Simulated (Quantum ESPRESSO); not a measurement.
# Monolayer T-CdBr2, strain +3 %: surface electronic structure, part 4 of 4

Aim: the bands that angle-resolved photoemission would see on monolayer T-CdBr2, strain +3 %, and the vacuum level. Spin–orbit coupling is left out of the bands unless a step names it.

Quantum ESPRESSO 7.5; DFT, PBEsol, plane waves, ultrasoft GBRV pseudopotentials, scalar-relativistic.

So far, gap on the k-mesh (eV): step 2 (relaxation) 3.25.

## 5. Bands by layer (continued)

A(k,E), middle over k along the path and E. Zero: valence-band maximum.

Values in eV⁻¹, 12 rows by 16 columns, each cell a mean:
```
0.16 0.18 0.19 0.19 0.18 0.08 0.03 0.05 0.14 0.20 0.21 0.21 0.20 0.21 0.20 0.16
0.02 0.02 0.02 0.02 0.03 0.11 0.16 0.14 0.06 0.03 0.03 0.05 0.06 0.04 0.02 0.02
0.01 0.01 0.01 0.01 0.01 0.01 0.02 0.02 0.01 0.01 0.01 0.01 0.01 0.01 0.01 0.01
0.01 0.01 0.01 0.01 0.01 0.01 0.01 0.01 0.01 0.01 0.01 0.01 0.01 0.01 0.01 0.01
0.05 0.05 0.05 0.05 0.05 0.06 0.08 0.07 0.05 0.05 0.05 0.06 0.06 0.06 0.05 0.05
0.15 0.14 0.14 0.16 0.19 0.23 0.20 0.22 0.22 0.18 0.15 0.14 0.13 0.13 0.14 0.15
0.11 0.14 0.19 0.20 0.15 0.05 0.03 0.04 0.09 0.15 0.16 0.18 0.19 0.20 0.16 0.11
0.27 0.22 0.15 0.09 0.08 0.10 0.11 0.11 0.09 0.09 0.14 0.14 0.13 0.14 0.20 0.26
0.20 0.20 0.20 0.19 0.17 0.14 0.13 0.14 0.16 0.19 0.20 0.20 0.21 0.20 0.20 0.20
0.07 0.07 0.06 0.05 0.05 0.04 0.03 0.03 0.04 0.05 0.06 0.07 0.08 0.08 0.07 0.07
0.13 0.13 0.12 0.11 0.10 0.08 0.07 0.07 0.09 0.11 0.12 0.12 0.13 0.13 0.13 0.13
1.55 1.50 1.39 1.25 1.09 0.88 0.84 0.85 0.97 1.18 1.33 1.45 1.50 1.51 1.53 1.55
```
Columns: k along the path (Å⁻¹) from 0 to 2.44; rows upwards: E (eV) from -6.43 to 4.51.

Peaks of A(k,E) at the labelled points: for each region the eleven nearest the zero at most, each over 6 % of that point's highest, and the highest may be left out; weight and spread sum the levels within three half widths or 0.3 eV, so near peaks share levels. Peaks of the spectral function, the first 40 of 42 rows:

```
point  weight on  E (eV)  A (1/eV)  weight near the peak  rms spread of levels (eV)
    K      total   -3.39     1.736                     1                          0
    K      total   -2.11     3.587                     3                      0.192
    K      total   -1.75     2.353                     3                      0.192
    K      total   -0.27     3.266                     2                          0
    K      total    4.53     1.604                     1                          0
    K        top   -3.39     0.393                 0.226                          0
    K        top   -2.11     1.007                 0.901                      0.199
    K        top   -1.73      0.76                 0.901                      0.199
    K        top   -0.27     1.015                 0.624                          0
    K        top    4.53     0.372                 0.232                          0
    K     middle   -3.39     0.355                 0.201                          0
    K     middle   -2.11     0.546                 0.347                      0.101
    K     middle   -0.27     0.305                 0.183                          0
    K     middle    4.53     0.441                 0.276                          0
    Γ      total   -2.83     1.658                     1                          0
    Γ      total   -0.45     5.154                     5                      0.229
    Γ      total   -0.03     3.987                     5                      0.229
    Γ      total    3.25     1.647                     1                          0
    Γ        top   -2.83     0.391                 0.235                          0
    Γ        top   -0.45     1.682                 1.671                      0.229
    Γ        top   -0.03     1.378                 1.671                      0.229
    Γ        top    3.25     0.355                 0.213                          0
    Γ     middle   -2.83     0.384                 0.234                          0
    Γ     middle   -0.49     0.312                 0.291                      0.235
    Γ     middle   -0.03     0.224                 0.291                      0.235
    Γ     middle    3.25     0.316                 0.196                          0
    M      total   -3.45     1.754                     1                          0
    M      total   -2.63     1.795                     1                          0
    M      total   -1.29     2.684                     2                      0.101
    M      total   -0.11     3.088                     2                      0.053
    M      total    3.85     1.621                     1                          0
    M        top   -3.45     0.411                 0.234                          0
    M        top   -2.63     0.515                 0.292                          0
    M        top   -1.29     0.802                   0.6                      0.101
    M        top   -0.09     0.996                 0.648                      0.053
    M        top    3.85     0.362                 0.223                          0
    M     middle   -6.41     3.613                 3.183                      0.144
    M     middle   -3.45     0.361                 0.203                          0
    M     middle   -2.63     0.242                 0.126                          0
    M     middle   -1.25     0.306                 0.219                        0.1
```

States with weight above 0.08 nearest the zero at K of the zone, within the window kept, -6.7 to 4.5 eV (levels that the program groups as degenerate share a row):

```
E (eV)  weight, total  weight, top  weight, middle
 -6.56           2.00         0.07            1.02
 -6.45           2.00         0.04            1.69
 -6.42           1.00         0.03            0.46
 -3.40           1.00         0.23            0.20
 -2.11           2.00         0.55            0.33
 -1.70           1.00         0.35            0.02
 -0.27           2.00         0.62            0.18
  4.53           1.00         0.23            0.28
```

States with weight above 0.08 nearest the zero at Γ of the zone, within the window kept, -6.7 to 4.5 eV (levels that the program groups as degenerate share a row):

```
E (eV)  weight, total  weight, top  weight, middle
 -6.61           1.00         0.04            0.51
 -6.46           2.00         0.02            1.32
 -2.82           1.00         0.23            0.23
 -0.52           1.00         0.28            0.10
 -0.45           2.00         0.69            0.08
 -0.01           2.00         0.70            0.11
  3.25           1.00         0.21            0.20
```

States with weight above 0.08 nearest the zero at M of the zone, within the window kept, -6.7 to 4.5 eV (levels that the program groups as degenerate share a row):

```
E (eV)  weight, total  weight, top  weight, middle
 -6.46           1.00         0.05            0.45
 -6.37           1.00         0.00            0.83
 -6.33           1.00         0.04            0.61
 -3.45           1.00         0.23            0.20
 -2.62           1.00         0.29            0.13
 -1.40           1.00         0.30            0.09
 -1.20           1.00         0.30            0.13
 -0.16           1.00         0.28            0.12
 -0.05           1.00         0.37            0.03
  3.85           1.00         0.22            0.27
```

## 6. Summary of results

```
ionisation potential          : 7.32 eV
electron affinity (Kohn–Sham) : 4.07 eV
```

The valence top of monolayer T-CdBr2, strain +3 % lies 7.32 eV below the vacuum and the lowest empty level 4.07 eV. The gap on the path is nearly direct (the least direct gap, at Γ, is within 0.03 eV). The strain counts from the parent's lattice, not from this functional's own. Spin–orbit coupling is left out, which matters for the heavy atoms here. The affinity uses the Kohn–Sham gap, which is too small, so the true affinity is lower and the true ionisation potential usually higher.

Measured cost of this study's runs, whether or not they are used above (CdBr2, 3 atoms, cutoff 544.2 eV), on shared hosts:

| program | run | level | k-mesh | hardware | wall time |
| --- | --- | --- | --- | --- | --- |
| Quantum ESPRESSO's pw.x | relaxation of atoms | PBEsol+D3(BJ) | 6×6×1 | 4 MPI ranks of Arm Neoverse V1 | 1.8 min |
| Quantum ESPRESSO's pw.x | SCF | PBEsol | 6×6×1 | 4 MPI ranks of Arm Neoverse V1 | 25 s |
| Quantum ESPRESSO's pp.x and average.x | post-processing | PBEsol | 6×6×1 | 1 thread of Arm Neoverse V1 | 2.2 s |
| Quantum ESPRESSO's pw.x | bands at fixed density | PBEsol | – | 4 MPI ranks of Arm Neoverse V1 | 82 s |

Each time is that of one step. Some steps read the files of earlier runs, which need not all be listed here.

[Logs are printed without paths, hosts, clocks, repeated set-up lines and the standing remarks that a program may print on its own settings, such as how far it seeks lower states.]

[Hosts, paths, dates, database ids (printed as entryN), source tags and the programs' standing remarks are cut or masked in the printed files.]

[Maps of the electrostatic potential energy from the unnamed code leave out the sawtooth potential of an applied field or a dipole correction, so their vacuum need not be flat; work functions include it.]
